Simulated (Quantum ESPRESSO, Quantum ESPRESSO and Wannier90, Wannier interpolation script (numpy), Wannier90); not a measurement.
**FeCo: anisotropy of the anomalous Hall effect**

The moments of FeCo are set along different axes. Does the Hall vector follow them, and does its size change?

Method: PBE, plane waves, spinors with spin–orbit coupling; Wannier interpolation, in Quantum ESPRESSO and Wannier90.

### 1. Starting point

The structure is cubic, space group Pm-3m (No. 221). Conventional cell: a = 2.857 Å, b = 2.857 Å, c = 2.857 Å, α = 90.00°, β = 90.00°, γ = 90.00°. Nearest to Fe lie 8 Co at 2.47 Å. Nearest to Co lie 8 Fe at 2.47 Å. Farther neighbours are not listed.

As a file:

```cif
data_structure
_symmetry_space_group_name_H-M 'P 1'
_symmetry_Int_Tables_number 1
_cell_length_a 2.8570
_cell_length_b 2.8570
_cell_length_c 2.8570
_cell_angle_alpha 90.000
_cell_angle_beta 90.000
_cell_angle_gamma 90.000
_cell_volume 23.32
loop_
_atom_site_label
_atom_site_type_symbol
_atom_site_fract_x
_atom_site_fract_y
_atom_site_fract_z
_atom_site_occupancy
Fe1 Fe 0.50000 0.50000 0.50000 1
Co2 Co 0.00000 0.00000 0.00000 1
```

The cell is taken from the Crystallography Open Database. 

### 2. Self-consistent run, Quantum ESPRESSO

Anomalous and spin Hall currents need spin–orbit coupling here, so the states are spinors from the start. The run fixes the density and the energy scale for the windows of the Wannier step. With the coupling on, the direction of the moments lowers the symmetry and decides which components may be finite.

Starting order: parallel moments, majority spin along (0.00, 0.00, 1.00).

File scf.in:

```
&control
  calculation = 'scf', prefix = 'w', outdir = './tmp', pseudo_dir = './pseudo'
/
&system
  ibrav = 0, nat = 2, ntyp = 2
  ecutwfc = 82
  occupations = 'smearing', smearing = 'fd', degauss = 0.003675
  nbnd = 55
  noncolin = .true., lspinorb = .true.
  starting_magnetization(1) = 0.262, angle1(1) = 0.0000, angle2(1) = 0.0000
  starting_magnetization(2) = 0.176, angle1(2) = 0.0000, angle2(2) = 0.0000
/
&electrons
  conv_thr = 1e-09, mixing_beta = 0.4, mixing_mode = 'plain', electron_maxstep = 100
/
CELL_PARAMETERS angstrom
 2.85700000 0.00000000 0.00000000
 0.00000000 2.85700000 0.00000000
 0.00000000 0.00000000 2.85700000
ATOMIC_SPECIES
 Fe 1.0 Fe.upf
 Co 1.0 Co.upf
ATOMIC_POSITIONS crystal
 Fe 0.50000000 0.50000000 0.50000000
 Co 0.00000000 0.00000000 0.00000000
K_POINTS automatic
 7 7 7 0 0 0
```

Launch:

```bash
> OMP_NUM_THREADS=1 mpirun -n 4 pw.x -nk 4 -in scf.in > scf.out
```

The log of the run:

```text
[excerpt: banner, timings and solver notes left out]
Program PWSCF v.7.5 starts
     bravais-lattice index     =            0
     lattice parameter (alat)  =       5.3989  a.u.
     unit-cell volume          =     157.3719 (a.u.)^3
     number of atoms/cell      =            2
     number of atomic types    =            2
     number of electrons       =        33.00
     number of Kohn-Sham states=           55
[...]
Called by *egterg:
     Called by h_psi:
                                        0.00s GPU  (     424 calls)
     General routines
     Parallel routines
=------------------------------------------------------------------------------=
   JOB DONE.
=------------------------------------------------------------------------------=
=------------------------------------------------------------------------------=
   JOB DONE.
=------------------------------------------------------------------------------=
[key lines of the parts left out:]
total magnetization       =    -0.00    -0.00     4.55 Bohr mag/cell
!    total energy              =    -556.69030473 Ry
the Fermi energy is    18.4146 ev
convergence has been achieved in  12 iterations
```

Run time: 20 s. Hardware: 4 MPI ranks of Intel Xeon 6975P-C (Granite Rapids), shared host; 80 s of CPU time.

Read from the output:

```yaml
fermi_energy: 18.41 eV
magnetization: 0, 0, 4.55 μB
absolute_magnetization: 4.89 μB
```

The run ends ferromagnetic, in the typed pattern.

### 3. Non-self-consistent run

This interface needs every point of a uniform mesh, without symmetry, and many empty states for the outer window.

File nscf.in:

```
&control
  calculation = 'nscf', prefix = 'w', outdir = './tmp', pseudo_dir = './pseudo', verbosity = 'low'
/
&system
  ibrav = 0, nat = 2, ntyp = 2
  ecutwfc = 82
  occupations = 'smearing', smearing = 'fd', degauss = 0.003675
  nbnd = 90
  noncolin = .true., lspinorb = .true.
  starting_magnetization(1) = 0.262, angle1(1) = 0.0000, angle2(1) = 0.0000
  starting_magnetization(2) = 0.176, angle1(2) = 0.0000, angle2(2) = 0.0000
  nosym = .true., noinv = .true.
/
&electrons
  conv_thr = 1e-09, mixing_beta = 0.4, mixing_mode = 'plain', electron_maxstep = 100, diago_full_acc = .true.
/
CELL_PARAMETERS angstrom
 2.85700000 0.00000000 0.00000000
 0.00000000 2.85700000 0.00000000
 0.00000000 0.00000000 2.85700000
ATOMIC_SPECIES
 Fe 1.0 Fe.upf
 Co 1.0 Co.upf
ATOMIC_POSITIONS crystal
 Fe 0.50000000 0.50000000 0.50000000
 Co 0.00000000 0.00000000 0.00000000
K_POINTS crystal
125
 0.0000000000 0.0000000000 0.0000000000 0.00800000
 0.0000000000 0.0000000000 0.2000000000 0.00800000
 0.0000000000 0.0000000000 0.4000000000 0.00800000
 ... (the rest of the uniform mesh)
```

Launch:

```bash
> OMP_NUM_THREADS=1 mpirun -n 4 pw.x -nk 4 -in nscf.in > nscf.out
```

The log of the run:

```text
[excerpt: banner, timings and solver notes left out]
[banner, memory and clock lines left out]
     bravais-lattice index     =            0
     lattice parameter (alat)  =       5.3989  a.u.
     unit-cell volume          =     157.3719 (a.u.)^3
     number of atoms/cell      =            2
     number of atomic types    =            2
     number of electrons       =        33.00
     number of Kohn-Sham states=           90
     kinetic-energy cutoff     =      82.0000  Ry
     charge density cutoff     =     328.0000  Ry
[...]
new r_m :   0.3572 (alat units)  1.9287 (a.u.) for type    2
     The potential is recalculated from file :
     ./tmp/w.save/charge-density
     Starting wfcs are   40 randomized atomic wfcs +   50 random wfcs
     Band Structure Calculation
     End of band structure calculation
     Number of k-points >= 100: set verbosity='high' to print the bands.
     the Fermi energy is    18.4036 ev
     (compare with:    18.4146 eV, computed in scf)
     XML data file, pseudopotentials, collected wavefunctions
                                        0.00s GPU  (    1167 calls)
                                        0.00s GPU  (    1167 calls)
```

It took 67 s on 4 MPI ranks.

### 4. The interface to Wannier90

Overlaps between neighbouring points give spreads and the position operator; the spin matrices serve the spin current.

File pw2wan.in:

```
&inputpp
  outdir = './tmp', prefix = 'w', seedname = 'w'
  write_mmn = .true., write_amn = .true., write_spn = .true., spn_formatted = .true.
/
```

Launch:

```bash
> OMP_NUM_THREADS=1 mpirun -n 4 pw2wannier90.x -in pw2wan.in > pw2wannier90.out
```

The log of the run:

```text
[excerpt: banner, timings and solver notes left out]
[banner, memory and clock lines left out]
     Reading nscf_save data
     ./tmp/w.save/
     IMPORTANT: XC functional enforced from input :
     Exchange-correlation= PBE
                           (   1   4   3   4   0   0   0)
     Any further DFT definition will be discarded
     Please, verify this is what you really want
     Reading collected, re-writing distributed wavefunctions
      Spin CASE ( non-collinear )
  Wannier mode is: standalone
  -----------------
  *** Reading nnkp
  -----------------
[...]
0.500000    0.500000    0.500000  1  1  1    1.000000
[... cut ...]
  *** Compute  A projections
  Number of local k points =      125
  AMN calculated
  ---------------
  *** Compute  M
  ---------------
  Number of local k points =      125
  MMN calculated
  ------------------
  *** Compute  Spin
  ------------------
  Number of local k points =      125
  SPIN calculated
  *** Orbital terms are not computed
  *** SHC terms are not computed
  ----------------
  *** Write bands
  ----------------
  *** Plot info is not printed
  *** Parity info is not printed
  ------------
  *** Stop pp
  ------------
     Internal routines:
     Internal routines:
```

Run time: 19 s. Hardware: 4 MPI ranks; 75 s of CPU time.

### 5. Subspace and localisation

Wannier90 first disentangles the subspace, then fixes the gauge.

File w.win:

```
num_wann = 36
num_bands = 74
exclude_bands = 1-16
dis_win_max = 68.38
dis_froz_max = 21.41
dis_num_iter = 200
dis_conv_tol = 1e-7
dis_mix_ratio = 0.8
num_iter = 200
conv_tol = 1e-6
conv_window = 4
num_print_cycles = 50
guiding_centres = true
spinors = true
spn_formatted = true
write_u_matrices = true
begin projections
f=0.500000,0.500000,0.500000:s;p;d
f=0.000000,0.000000,0.000000:s;p;d
end projections
begin unit_cell_cart
ang
 2.85700000 0.00000000 0.00000000
 0.00000000 2.85700000 0.00000000
 0.00000000 0.00000000 2.85700000
end unit_cell_cart
begin atoms_frac
Fe 0.50000000 0.50000000 0.50000000
Co 0.00000000 0.00000000 0.00000000
end atoms_frac
mp_grid = 5 5 5
begin kpoints
 0.0000000000 0.0000000000 0.0000000000
 0.0000000000 0.0000000000 0.2000000000
 0.0000000000 0.0000000000 0.4000000000
 ... (the rest of the uniform mesh)
end kpoints
```

Launch:

```bash
> OMP_NUM_THREADS=1 mpirun -n 4 wannier90.x w > wannier90.out
```

The log of the run:

```text
[excerpt: banners, tables of k-points and intermediate centres left out]
                                    SYSTEM
                                    ------
                              Lattice Vectors (Ang)
                    a_1     2.857000   0.000000   0.000000
                    a_2     0.000000   2.857000   0.000000
                    a_3     0.000000   0.000000   2.857000
                   Unit Cell Volume:      23.32012  (Ang^3)
                        Reciprocal-Space Vectors (Ang^-1)
                    b_1     2.199225   0.000000   0.000000
[...]
 All done: wannier90 exiting
```

Read from the output:

| Quantity | Value |
| --- | --- |
| gauge-invariant spread | 19.67 Å² |
| diagonal spread | 0.003129 Å² |
| off-diagonal spread | 4.621 Å² |
| total spread | 24.29 Å² |

Interpolated by postw90 (geninterp) along a path through the zone, the model misses the run's bands near the Fermi energy by 21 meV r.m.s. (164 meV at most).

### 6. Berry-phase sums

Now the model is summed over the zone. Several meshes show the convergence; the finer ones use the symmetry of the state to skip equivalent points.

A script takes Wannier90's subspace and gauge as they are, with no iterations of its own, and reads the exact spin matrices. Pairs of states closer than 0.02 eV are damped in the spin and orbital sums (the key broadening serves the optics alone). Meshes are rounded to multiples of the Wannier mesh, and the results are averaged over the point group, which imposes its zeros and equalities. The key l_leaves_out drops the listed p shells from the orbital operator. Vectors are given as (σ_yz, σ_zx, σ_xy). The axis is that of the majority spin, which the programs print as a positive magnetization (up less down electrons); the magnetic moment of electrons points against their spin, so papers that count along it give the other sign.

File berry.in:

```
seed = w
model = wannier90
reduce_mesh = true
fermi_energy = 18.41456
temperature = 100
threads = 4
electrons = 17
moments = -0.000 -0.000 2.872  0.000 0.000 1.821
meshes = 35 35 35  75 75 75  110 110 110
outer_window = 9.12 68.38
frozen_window = 9.12 21.41
l_leaves_out = 2 5  # p shells of the metals
broadening = 0.05
plane = -0.5 -0.5 -0.0  1 0 0  0 1 0
plane_points = 61
node_window = 0.2
node_mesh = 14
```

Launch:

```bash
> python berry.py berry.in
```

The log of the run:

```text
Wannier interpolation of Berry-phase quantities

 bands 74, functions 36, k-points 125 (5 5 5), neighbours 6
 states in the outer window: 64 to 73; frozen: 20 to 24
 subspace: Omega_I = 19.6681 A^2 [...]; least singular value of the projections 2.53e-01; [...]; share on the trial orbitals 0.9804
 total spread 24.2925 A^2
   n      centre (A)                     spread (A^2)
   1    0.8447    1.4117    1.3999     0.7851
   2    1.4244    1.4285    0.8060     0.8014
   3    1.4080    1.4193    2.0224     0.7913
   4    2.0499    1.4347    1.4260     0.8011
   5    2.0177    1.4276    1.4317     0.7867
   6    0.8070    1.4302    1.4338     0.8010
[...]
sums are averaged over 16 operations of the point group (8 with time reversal)
 Fermi level of the model for 17 electrons at 100 K: 18.4154 eV (+1 meV from the typed one)
 model ready after 19 s

 anomalous Hall conductivity at the Fermi level (S/cm)
   mesh            T = 0: yz          zx          xy    |  T: yz          zx          xy       seconds   points summed
   35   35   35          0.0         0.0      -197.7  |         0.0         0.0      -219.7      27.8     42875
   75   75   75          0.0         0.0      -244.7  |         0.0         0.0      -166.3      23.2     36000
  110  110  110          0.0         0.0      -245.9  |         0.0         0.0      -230.6      79.3    117000
 mesh 35 35 35: spin Hall z:xy x:yz y:zx      -9.9     558.3     726.0; orbital    1683.0    1622.2    1618.1; Nernst   0.000   0.000   0.120
 mesh 75 75 75: spin Hall z:xy x:yz y:zx      -3.2     671.3     842.6; orbital    1657.9    1626.6    1585.9; Nernst   0.000   0.000  -0.659
 mesh 110 110 110: spin Hall z:xy x:yz y:zx     -11.4     548.4     678.4; orbital    1668.4    1641.0    1600.7; Nernst   0.000   0.000   0.188
 largest part removed by the averaging on the shifted mesh 35 35 35 (noise of model and mesh): ahc 1, shc 39, ohc 48

 at the Fermi level, T = 100 K: states below 17.000, density of states 1.231 /eV a cell
 anomalous Nernst conductivity yz zx xy (A/(m K)):     0.000     0.000     0.188
 plasma energies xx yy zz (eV):    6.469    6.469    6.399
 spin moment of the model (muB):    0.000    0.000    4.628
 orbital moment about the atoms (muB):   0.0000   0.0000   0.1465
 spin Hall conductivity ((hbar/e) S/cm); rows current, columns field
   x         0.0        0.0        0.0
             0.0        0.0      548.4
             0.0     -678.4        0.0
   y         0.0        0.0     -548.4
             0.0        0.0        0.0
           678.4        0.0        0.0
   z         0.0      -11.4        0.0
            11.4        0.0        0.0
             0.0        0.0        0.0
 orbital (atom-centred) Hall conductivity ((hbar/e) S/cm); rows current, columns field
   x         0.0        0.0        0.0
             0.0        0.0     1641.0
             0.0    -1600.7        0.0
   y         0.0        0.0    -1641.0
             0.0        0.0        0.0
          1600.7        0.0        0.0
   z         0.0     1668.4        0.0
         -1668.4        0.0        0.0
             0.0        0.0        0.0
[...]
curvature map on 61 x 61 points: largest |Omega| x y z (A^2)        0.5        0.8        3.0

 touching points of neighbouring bands within 0.2 eV: 10 found (6 s; the search isn't exhaustive)
    k (fractional)              lower band  E-EF (eV)  Chern number
  -0.1439   0.4388  -0.0005       19      -0.001 line or unresolved
   0.0098   0.3933   0.0001       19      -0.078 line or unresolved
   0.3994  -0.0095   0.0000       19      -0.098 line or unresolved
  -0.3421   0.0364   0.0001       19       0.117 line or unresolved
   0.0109  -0.3829   0.0002       19      -0.042 line or unresolved
   0.4371  -0.1202   0.0000       19      -0.053 line or unresolved
  -0.0006   0.0001   0.4376       20      -0.168 line or unresolved
   0.2064   0.4422  -0.0004       19       0.163 line or unresolved
   0.4363   0.0535   0.0000       19      -0.166 line or unresolved
  -0.0093   0.4076  -0.0001       19      -0.123 line or unresolved

 done after 161 s
```

The job ended after 2.7 min (4 threads; peak memory 0.6 GiB).

The model follows the run's bands within 1.5 eV of the Fermi energy to 21 meV r.m.s. and 164 meV at worst, inside the 50 and 400 meV that were set as limits.

On the meshes from coarse to fine the Hall conductivity along the spin axis at 100 K reads -220, -166 and -231 S/cm. The last step changes it by about 28 %, so the sum is not converged.

On the meshes from coarse to fine the spin Hall component z:xy at 100 K reads -10, -3 and -11 (hbar/e) S/cm. The value is small, and the last step changes it by about 8.

T = 100 K, mesh [110, 110, 110]. Anomalous Hall conductivity, xy against shift of the Fermi energy, zero at the neutral filling:

| shift of the Fermi energy (eV) | anomalous Hall conductivity, xy (S/cm) |
| --- | --- |
| -1.50 | 1073 |
| -1.35 | -183 |
| -1.20 | -524 |
| -1.05 | -257 |
| -0.95 | -393 |
| -0.80 | -90.2 |
| -0.65 | -114 |
| -0.50 | -122 |
| -0.35 | -83.8 |
| -0.20 | -212 |
| -0.05 | -221 |
| 0.00 | -231 |
| 0.05 | -286 |
| 0.20 | -75.5 |
| 0.35 | -352 |
| 0.50 | -746 |
| 0.65 | -200 |
| 0.80 | 395 |
| 0.95 | 396 |
| 1.05 | -1.3 |
| 1.20 | 350 |
| 1.35 | 122 |
| 1.50 | -98.9 |

T = 100 K, mesh [110, 110, 110]. The spin Hall conductivity, z:xy by shift of the Fermi energy, zero at the neutral filling:

shift of the Fermi energy (eV), spin Hall conductivity, z:xy ((hbar/e) S/cm) and a bar from the least value:
```
    -1.50        239 ################
    -1.40        113 #########
    -1.35        143 ###########
    -1.25        130 ##########
    -1.20        115 #########
    -1.10        224 ###############
    -1.00        191 #############
    -0.95        219 ###############
    -0.85         53 ######
    -0.75         11 ####
    -0.70         22 ####
    -0.60         21 ####
    -0.55         19 ####
    -0.45         26 #####
    -0.35         30 #####
    -0.30         31 #####
    -0.20        -27 ##
    -0.10        -20 ##
    -0.05        -18 ##
     0.00        -11 ###
     0.05         -8 ###
     0.10         17 ####
     0.20        160 ############
     0.30         97 ########
     0.35        -60 
     0.45         34 #####
     0.55         66 #######
     0.60        159 ############
     0.70        499 ##############################
     0.75        505 ##############################
     0.85        492 #############################
     0.95        406 #########################
     1.00        242 ################
     1.10         50 ######
     1.20         52 ######
     1.25         97 ########
     1.35        162 ############
     1.40        198 ##############
     1.50        316 ####################
```

### 7. The state with spin–orbit coupling, Quantum ESPRESSO

The moments are set along another axis, and the chain is run anew.

Starting order: parallel moments, majority spin along (0.58, 0.58, 0.58).

scf.in: that of step 2 with these lines changed.

```diff
@@ -9,4 +9,4 @@
   noncolin = .true., lspinorb = .true.
-  starting_magnetization(1) = 0.262, angle1(1) = 0.0000, angle2(1) = 0.0000
-  starting_magnetization(2) = 0.176, angle1(2) = 0.0000, angle2(2) = 0.0000
+  starting_magnetization(1) = 0.262, angle1(1) = 54.7356, angle2(1) = 45.0000
+  starting_magnetization(2) = 0.176, angle1(2) = 54.7356, angle2(2) = 45.0000
 /
```

Launch:

```bash
> OMP_NUM_THREADS=1 mpirun -n 4 pw.x -nk 4 -in scf.in > scf.out
```

The log of the run:

```text
[excerpt: banner, timings and solver notes left out]
[banner, memory and clock lines left out]
     bravais-lattice index     =            0
     lattice parameter (alat)  =       5.3989  a.u.
     unit-cell volume          =     157.3719 (a.u.)^3
     number of atoms/cell      =            2
     number of atomic types    =            2
     number of electrons       =        33.00
[...]
xc contribution           =     -91.64714473 Ry
     ewald contribution        =    -367.21606944 Ry
     total magnetization       =     2.63     2.63     2.63 Bohr mag/cell
     absolute magnetization    =     4.89 Bohr mag/cell
     convergence has been achieved in  12 iterations
     XML data file, charge density, pseudopotentials, collected wavefunctions
                                        0.00s GPU  (     455 calls)
                                        0.00s GPU  (     455 calls)
[key lines of the parts left out:]
!    total energy              =    -556.69030471 Ry
the Fermi energy is    18.4146 ev
```

It took 23 s on 4 MPI ranks; 90 s of CPU time.

This step gave:

| Property | Result |
| --- | --- |
| Fermi energy | 18.41 eV |
| magnetization | 2.63, 2.63, 2.63 μB |
| absolute magnetization | 4.89 μB |

The run ends ferromagnetic, in the typed pattern.

(Continued in part 2 of 2.)

[Logs and program files are shortened in this print: banners, set-up blocks, solver, clock and traceback lines can be left out without a mark of their own.]

[Logs are printed without paths, hosts, clocks, repeated set-up lines and the standing remarks that a program may print on its own settings, such as how far it seeks lower states.]

[Hosts, paths, dates, database ids (printed as entryN), source tags and the programs' standing remarks are cut or masked in the printed files.]

[Where a cell is said to come from a database of computed structures, the database is the Materials Project.]

[Lattice constants of own cells that a recipe calls measured were typed without a cited source.]
